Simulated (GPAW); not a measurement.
# Near-edge structure at the O K edge of Ti2MnO4 (Fd-3m), part 2 of 2

What does one-electron theory with a core hole give for the O K edge of Ti2MnO4 (Fd-3m)?

GPAW 26.7.0; X-ray absorption from dipole matrix elements to empty bands, plane-wave PAW LDA+U.

So far. Step 2 (The field without a hole): The mesh shows no gap, so the system is treated as a metal and the core electron is put at the Fermi level (neutral cell).

### Step 4. Spectrum with XCH, O atom 7

The holes are 6.1 Å apart. In GPAW the data set carries the hole's charge, so charge=0 means a charged cell and charge=-1 a neutral one. The excited electron is kept in the cell, where it fills the lowest empty states and screens the hole. After the field has converged, empty bands are computed with the density fixed and the dipole matrix elements are summed.

The absorber has 1 Mn at 2.04 Å and 3 Ti at 2.07 Å (distorted tetrahedral, site symmetry 3m).

Contents of xas.py:

```python
import numpy as np
from ase import Atoms
from ase.parallel import parprint, paropen
from gpaw import GPAW, PW, FermiDirac, Mixer, MixerDif, setup_paths
from gpaw.test import gen
setup_paths.insert(0, '.')
gen('O', name='fch1s', xcname='LDA', corehole=(1, 0, 1), write_xml=True)
from gpaw.mpi import world
world.barrier()

atoms = Atoms('Mn2Ti4O8',
    cell=[[0, 4.32801134, 4.32801134],
     [4.32801134, 0, 4.32801134],
     [4.32801134, 4.32801134, 0]],
    scaled_positions=[[0.5, 0.5, 0.5],
     [0.75, 0.75, 0.75],
     [0.125, 0.625, 0.125],
     [0.125, 0.125, 0.125],
     [0.125, 0.125, 0.625],
     [0.625, 0.125, 0.125],
     [0.88632667, 0.34102, 0.88632667],
     [0.36367333, 0.36367333, 0.36367333],
     [0.88632667, 0.88632667, 0.34102],
     [0.36367333, 0.36367333, 0.90898],
     [0.36367333, 0.90898, 0.36367333],
     [0.34102, 0.88632667, 0.88632667],
     [0.88632667, 0.88632667, 0.88632667],
     [0.90898, 0.36367333, 0.36367333]],
    magmoms=[4.0, -4.0, 0.0, 0.0, 0.0, 0.0, 0.0, 0.0, 0.0, 0.0, 0.0, 0.0, 0.0, 0.0],
    pbc=True)
atoms.calc = calc = GPAW(legacy_gpaw=True, mode=PW(500, force_complex_dtype=True), xc='LDA', setups={'Mn': ':d,5', 6: 'fch1s'},
    kpts={'size': (3, 3, 3), 'gamma': True}, occupations=FermiDirac(0.1),
    charge=-1, mixer=MixerDif(0.05, 8, 50), maxiter=150,
    convergence={'density': 0.0001, 'eigenstates': 1e-6}, txt='scf.txt')
energy = atoms.get_potential_energy() + calc.get_reference_energy()
ef = calc.get_fermi_level()
out = dict(energy=energy, fermi=ef, forces=atoms.get_forces().tolist(), magmoms=atoms.get_magnetic_moments().tolist())
parprint(f'all-electron energy {energy:.4f} eV, Fermi level {ef:.4f} eV')
ev = np.array([[calc.get_eigenvalues(k, s) for k in range(len(calc.get_ibz_k_points()))] for s in range(calc.get_number_of_spins())])
out['homo'], out['lumo'], out['counts'] = ev[ev < ef].max(), ev[ev > ef].min(), sorted(set((ev < ef).sum((0, 2)).tolist()))
out['filled'] = (ev[:, 0] < ef).sum(1).tolist()

from ase.units import Ha
from gpaw.xas import dipole_matrix_elements
nb = int(calc.get_number_of_electrons() / 2) + 129
top, nb = nb, nb + 8 + nb // 12
nscf = calc.fixed_density(kpts={'size': (4, 4, 4), 'gamma': True}, nbands=nb,
    convergence={'bands': top, 'eigenstates': 5e-3}, maxiter=60, txt='nscf.txt')
cell = atoms.cell.array
ops = [cell.T @ U.T @ np.linalg.inv(cell.T) for U in nscf.wfs.kd.symmetry.op_scc]
E = np.arange(-6, 34, 0.1)
fwhm = np.interp(E, [4, 25], [0.9, 3.5])
Y, X, zero, highest = 0, 0, 1e9, 1e9
for spin in range(nscf.get_number_of_spins()):
    wfs = nscf.wfs
    mine = wfs.bd.get_slice()  # this rank's bands
    A = dipole_matrix_elements(wfs.setups[6])
    eps = np.zeros((wfs.kd.nibzkpts, nb))
    d = np.zeros((3, A.shape[1], wfs.kd.nibzkpts, nb), complex)
    for kpt in wfs.kpt_u:
        if kpt.s == spin and 6 in kpt.P_ani:
            eps[kpt.k, mine] = kpt.eps_n * Ha
            d[:, :, kpt.k, mine] = (kpt.weight * wfs.nspins / 2) ** 0.5 * np.inner(A, kpt.P_ani[6])
    world.sum(eps)
    world.sum(d)
    T = np.einsum('amkn,bmkn->abkn', d, d.conj()).real
    T = sum(np.einsum('ai,ijkn,bj->abkn', R, T, R) for R in ops) / len(ops)
    empty = eps > ef
    zero, highest = min(zero, eps[empty].min()), min(highest, eps[:, top - 1].min())
    lines = [(eps, T, empty)] if spin == 0 else lines + [(eps, T, empty)]
for eps, T, empty in lines:
    f = np.einsum('aakn->akn', T).reshape(3, -1)
    x = eps.ravel() - zero
    w = np.interp(x, E, fwhm) / 2.35482
    g = np.exp(-0.5 * ((E[:, None] - x) / w) ** 2) / (w * (2 * np.pi) ** 0.5)
    Y = Y + (f * empty.ravel()) @ g.T
    X = X + (f * ~empty.ravel()) @ g.T
out.update(E=E.round(2).tolist(), xas=Y.tolist(), xes=X.tolist(), zero=zero, valid=highest - zero, nk=len(eps), nb=nb)
for i in range(0, len(E), 10):
    parprint(f'{E[i]:7.2f}', *(f'{v:10.3e}' for v in Y[:, i]))
import json
with paropen('out.json', 'w') as f:
    json.dump(out, f)
```

On the command line:

```bash
> OMP_NUM_THREADS=1 mpirun -n 4 gpaw python xas.py
```

Numbers of over 12 decimals in the logs are rounded to 6 here.

The log of the run:

```text
Input parameters:
  charge: -1
  convergence: {density: 0.0001,
                eigenstates: 1e-06}
  kpts: {gamma: True,
         size: (3, 3, 3)}
  maxiter: 150
  mixer: {backend: pulay,
          beta: 0.05,
          method: difference,
          nmaxold: 8,
          weight: 50}
  mode: {ecut: 500.0,
         force_complex_dtype: True,
         name: pw}
  occupations: {fixmagmom: False,
                name: fermi-dirac,
                width: 0.1}
  setups: {6: fch1s,
           Mn: :d,5}

Initialize ...

[... PAW data sets ...]

Reference energy: -171279.338007  # eV

Spin-polarized calculation.
Initial magnetic moment: 0.000000

[... convergence settings ...]
Symmetries present (total): 6
  [... symmetry matrices ...]

27 k-points: 3 x 3 x 3 Monkhorst-Pack grid
6 k-points in the irreducible part of the Brillouin zone
       k-points in crystal coordinates                weights
   0:     0.00000000    0.00000000    0.00000000          1/27
   1:     0.00000000    0.33333333    0.00000000          2/27
   2:     0.33333333   -0.33333333    0.33333333          6/27
   3:     0.33333333    0.33333333   -0.33333333          6/27
   4:     0.33333333    0.33333333    0.00000000          6/27
   5:     0.33333333    0.33333333    0.33333333          6/27

Wave functions: Plane wave expansion
  Cutoff energy: 500.000 eV
  Number of coefficients (min, max): 4092, 4128
  Pulay-stress correction: 0.000000 eV/Ang^3 (de/decut=0.000000)
  Using FFTW library
  Wavefunction extrapolation:
    Improved wavefunction reuse through dual PAW basis

Occupation numbers: Fermi-Dirac:
  width: 0.1000  # eV

Eigensolver
   Davidson(niter=2)

Densities:
  Coarse grid: 32*32*32 grid
  Fine grid: 64*64*64 grid
  Total Charge: 0.000000

Density mixing:
  Method: difference
  Backend: pulay
  Linear mixing parameter: 0.05
  old densities: 8
  Width of damping distribution: 1.1
  Damping of long wavelength oscillations: 50

[... Hamiltonian set-up ...]
Number of atoms: 14
Number of atomic orbitals: 110
Number of bands in calculation: 81
Number of valence electrons: 127
Bands to converge: occupied

... initialized

Initializing position-dependent things.

Density initialized from atomic densities
Creating initial wave functions:
  81 bands from LCAO basis set

                            O
                    O
                        Mn
                      O
               O          O
                   O
                 Mn
                     O
         Ti   O

             Ti
              Ti
       Ti

Atomic positions and initial magnetic moments

Positions:
   0 Mn     4.328011    4.328011    4.328011    ( 0.0000,  0.0000,  4.0000)
   1 Mn     6.492017    6.492017    6.492017    ( 0.0000,  0.0000, -4.0000)
   2 Ti     3.246009    1.082003    3.246009    ( 0.0000,  0.0000,  0.0000)
   3 Ti     1.082003    1.082003    1.082003    ( 0.0000,  0.0000,  0.0000)
   4 Ti     3.246009    3.246009    1.082003    ( 0.0000,  0.0000,  0.0000)
   5 Ti     1.082003    3.246009    3.246009    ( 0.0000,  0.0000,  0.0000)
   6 O      5.311970    7.672064    5.311970    ( 0.0000,  0.0000,  0.0000)
[...]
11 O      7.672064    5.311970    5.311970    ( 0.0000,  0.0000,  0.0000)
  12 O      7.672064    7.672064    7.672064    ( 0.0000,  0.0000,  0.0000)
  13 O      3.147965    5.508058    5.508058    ( 0.0000,  0.0000,  0.0000)

Unit cell:
           periodic     x           y           z      points  spacing
  1. axis:    yes    0.000000    4.328011    4.328011    32     0.1562
  2. axis:    yes    4.328011    0.000000    4.328011    32     0.1562
  3. axis:    yes    4.328011    4.328011    0.000000    32     0.1562

  Lengths:   6.120732   6.120732   6.120732
  Angles:   60.000000  60.000000  60.000000

Effective grid spacing dv^(1/3) = 0.1704

iter:   1  -165.769212                   -0.0000
[...]
iter:  17  -152.618402c  -4.08  -2.97    -0.2550
iter:  18  -152.619060c  -4.70  -3.28    -0.2726
[...]
iter:  24  -152.622196c  -4.93  -3.57    -0.4694
iter:  25  -152.622547c  -5.48  -3.61    -0.4806
iter:  26  -152.622434c  -5.56  -3.91    -0.4604
iter:  27  -152.622752c  -5.34  -4.01c   -0.5636
iter:  28  -152.622656c  -6.13c -4.07c   -0.5484

Converged after 28 iterations.

Dipole moment: (-7.073558, -6.858782, -7.073558) |e|*Ang

Total magnetic moment: (0.000000, 0.000000, -0.548432)
Local magnetic moments:
   0 Mn ( 0.000000,  0.000000,  4.448858)
   1 Mn ( 0.000000,  0.000000, -4.469811)
   2 Ti ( 0.000000,  0.000000,  0.133031)
   3 Ti ( 0.000000,  0.000000, -0.153623)
   4 Ti ( 0.000000,  0.000000, -0.153623)
   5 Ti ( 0.000000,  0.000000, -0.153623)
   6 O  ( 0.000000,  0.000000, -0.182644)
   7 O  ( 0.000000,  0.000000,  0.008301)
   8 O  ( 0.000000,  0.000000, -0.008797)
   9 O  ( 0.000000,  0.000000,  0.008301)
  10 O  ( 0.000000,  0.000000,  0.007466)
  11 O  ( 0.000000,  0.000000, -0.008797)
  12 O  ( 0.000000,  0.000000, -0.008797)
  13 O  ( 0.000000,  0.000000,  0.008301)

Energy contributions relative to reference atoms: (reference = -171279.338007)

Kinetic:       +133.924274
Potential:     -136.823188
External:        +0.000000
XC:            -149.493544
Entropy (-ST):   -0.324231
Local:           -0.068082
SIC:             +0.000000
--------------------------
Free energy:   -152.784772
Extrapolated:  -152.622656

Spin contamination: 5.343216 electrons
Showing only first 2 kpts
                      Up                     Down
 Kpt  Band  Eigenvalues  Occupancy  Eigenvalues  Occupancy
  0    61      7.39499    0.99994      7.31163    0.99997
  0    62      7.39499    0.99994      7.31164    0.99997
  0    63      7.98371    0.97761      7.86901    0.99278
  0    64      8.64918    0.05325      8.58009    0.10090

  1    61      7.89500    0.99066      7.77270    0.99723
  1    62      7.89501    0.99066      7.77272    0.99723
  1    63      8.18704    0.85110      7.94276    0.98502
  1    64      8.61126    0.07594      8.63172    0.06277

Fermi level: 8.36137

No gap
No difference between direct/indirect transitions

Forces in eV/Ang:
  0 Mn    0.04790   -0.04790    0.04790
  1 Mn    0.81036   -0.81036    0.81036
  2 Ti    0.04453   -0.04453    0.04453
  3 Ti    0.05874    1.97458    0.05874
  4 Ti   -1.97458   -0.05874    0.05874
  5 Ti    0.05874   -0.05874   -1.97458
  6 O     0.65592   -0.65592    0.65592
[...]
11 O     0.00090   -0.00090   -0.03738
 12 O     0.00090    0.03738    0.00090
 13 O    -0.02072    0.02072    0.20764
Scalar-relativistic atomic LDA calculation for O (Oxygen, Z=8)
Core hole in 1s state (1s occupation: 1.0)
300 radial gridpoints.
|------------------------------------------------|
|------------------------------------------------|
[... the atom generator's iteration count ...]

Energy contributions:
-------------------------
Kinetic:      +54.046737
XC:            -5.876031
Potential:   -102.458324
-------------------------
Total:        -54.287618

state      eigenvalue         ekin         rmax
-----------------------------------------------
1s^1.0 :   -21.731873    30.611423        0.127
2s^2.0 :    -1.594915     4.066245        0.801
2p^4.0 :    -1.067100     3.825706        0.682
-----------------------------------------------
(units: Bohr and Hartree)

Generating PAW setup
Kinetic energy of the core from tauc = 30.636371
Cutoffs:
rc(s)=1.300
rc(p)=1.130
rc(d)=1.170
rc(vbar)=1.300
rc(comp)=1.260
rc(nct)=1.300

Kinetic energy of the core states: 30.611423
Charge: 1.0
Core electrons: 1.0
Valence electrons: 6.0
Pseudo-core charge: 0.000198
Shape function alpha=6.299
Pseudo-electron charge 5.280306
state    eigenvalue         norm
--------------------------------
2s(2) :    -1.594915     1.065643
*s    :    -0.594915
2p(4) :    -1.067100     0.787205
*p    :    -0.067100
*d    :     0.000000
--------------------------------

Diagonalizing with gridspacing h=0.050

state   all-electron     PAW
-------------------------------
2s:      -1.594915    -1.596334
2p:      -1.067100    -1.073375
*d:                   -0.060686
*f:                   -0.013559
-------------------------------
all-electron energy -171431.9607 eV, Fermi level 8.3614 eV
  -6.00  2.226e-59  2.226e-59  2.226e-59
  -5.00  5.636e-43  5.636e-43  5.636e-43
  -4.00  1.560e-29  1.560e-29  1.560e-29
  -3.00  4.789e-19  4.789e-19  4.789e-19
  -2.00  1.686e-11  1.686e-11  1.686e-11
  -1.00  7.696e-07  7.696e-07  7.696e-07
  -0.00  8.125e-05  8.125e-05  8.125e-05
[...]
31.00  1.551e-04  1.551e-04  1.551e-04
  32.00  1.320e-04  1.320e-04  1.320e-04
  33.00  1.019e-04  1.019e-04  1.019e-04
```

Elapsed: 1.8 min, on 4 MPI ranks of Intel Xeon 6975P-C (Granite Rapids), shared host; peak memory 0.69 GiB.

The O K spectrum, O atom 7, excited-electron core hole (neutral cell) (energy from the lowest empty level; intensity scaled to a mean of 1 over the first 20 eV):

| E (eV) | intensity |
| --- | --- |
| -2.00 | 0.00 |
| -1.25 | 0.00 |
| -0.50 | 0.12 |
| 0.25 | 1.00 |
| 1.00 | 1.39 |
| 1.75 | 0.90 |
| 2.50 | 2.31 |
| 3.25 | 2.11 |
| 4.00 | 0.72 |
| 4.75 | 0.71 |
| 5.50 | 0.89 |
| 6.25 | 0.87 |
| 7.00 | 0.97 |
| 7.75 | 1.14 |
| 8.50 | 1.47 |
| 9.25 | 1.82 |
| 10.00 | 1.41 |
| 10.75 | 1.01 |
| 11.50 | 0.79 |
| 12.25 | 0.71 |
| 13.00 | 0.75 |
| 13.75 | 0.84 |
| 14.50 | 0.89 |
| 15.25 | 0.84 |
| 16.00 | 0.75 |
| 16.75 | 0.65 |
| 17.50 | 0.55 |
| 18.25 | 0.46 |
| 19.00 | 0.42 |
| 19.75 | 0.45 |
| 20.50 | 0.55 |
| 21.25 | 0.67 |
| 22.00 | 0.76 |
| 22.75 | 0.82 |
| 23.50 | 0.86 |
| 24.25 | 0.89 |
| 25.00 | 0.91 |
| 25.75 | 0.93 |
| 26.50 | 0.95 |
| 27.25 | 0.99 |
| 28.00 | 1.07 |
| 28.75 | 1.17 |
| 29.50 | 1.26 |
| 30.25 | 1.29 |
| 31.00 | 1.24 |
| 31.75 | 1.11 |

Main maxima below 24 eV (height): 0.8 eV (1.44), 2.8 eV (2.61), 9.2 eV (1.82) and 14.5 eV (0.89). A K edge sees empty p states; the first features are O p mixed into the empty d states of the Mn and Ti neighbours, and the broad ones above probably into the cations' higher empty bands.

The total-energy difference is 526.39 eV. The functional leaves an error in such absolute values: in the free atom LDA prices this hole 4.1 eV below PBE (computed apart), and PBE is itself good to a few eV.

### Step 5. What came out

| Property | Result |
| --- | --- |
| absorber and edge | O K, atom 7 of the ground-state input (counted from 1) |
| surroundings | 1 Mn at 2.04 Å and 3 Ti at 2.07 Å (distorted tetrahedral, site symmetry 3m) |
| highest intensity below 16 eV | 2.8 eV above the zero, height 2.61 |
| photon energy of the zero (spin-polarised hole, raw) | 526.4 eV (LDA puts this hole about 4 eV below PBE, itself good to a few eV) |

The O K edge of atom 7, with 1 Mn at 2.04 Å and 3 Ti at 2.07 Å (distorted tetrahedral, site symmetry 3m), has its highest intensity of the first 16 eV at 2.8 eV above the zero, near 529 eV in photon energy (LDA puts this hole about 4 eV below PBE, itself good to a few eV), 2.6 times the mean level of the first 20 eV (Gaussian full width 0.9 eV up to 4 eV, rising linearly to 3.5 eV at 25 eV). 1 further run of this session is left out of this account as redundant. The hole lies in one spin channel, while the script sums the empty states of both and takes the lower zero; where the two channels are split, this blurs and shifts the curve. The unit cell's mesh shows no gap over 0.35 eV. That is right for a metallic compound; for a small-gap or correlated insulator it would be the fault of the functional or of the assumed magnetic order, and the hole would be screened too well. The spins start antiferromagnetically in a simple order, which needn't be the measured one; gap and edge can depend on it. The holes are only 6.1 Å apart, so the shape is probably not converged with cell size; no larger cell was run here. The mesh is coarse (0.31 Å⁻¹ between points), so small maxima may be mesh ripples. Lifetime broadening is put in by hand, and intensities beyond about 20 eV depend on it and on the partial waves. The structure is a computed Materials Project entry and may be a hypothetical form.

[Banner, clock and machine lines of the logs are left out without a mark of their own.]

[Logs are printed without paths, hosts, clocks, repeated set-up lines and the standing remarks that a program may print on its own settings, such as how far it seeks lower states.]

[Hosts, paths, dates, database ids (printed as entryN), source tags and the programs' standing remarks are cut or masked in the printed files.]

[Lists of maxima count a maximum above −3 eV only where it reaches 4 % of the highest in the window and stands out from its surroundings by 2 % of it (1.5 % where it reaches 55 %); shoulders and weaker maxima are passed over, and of the rest the first, up to two pre-edge ones and the few strongest are named.]
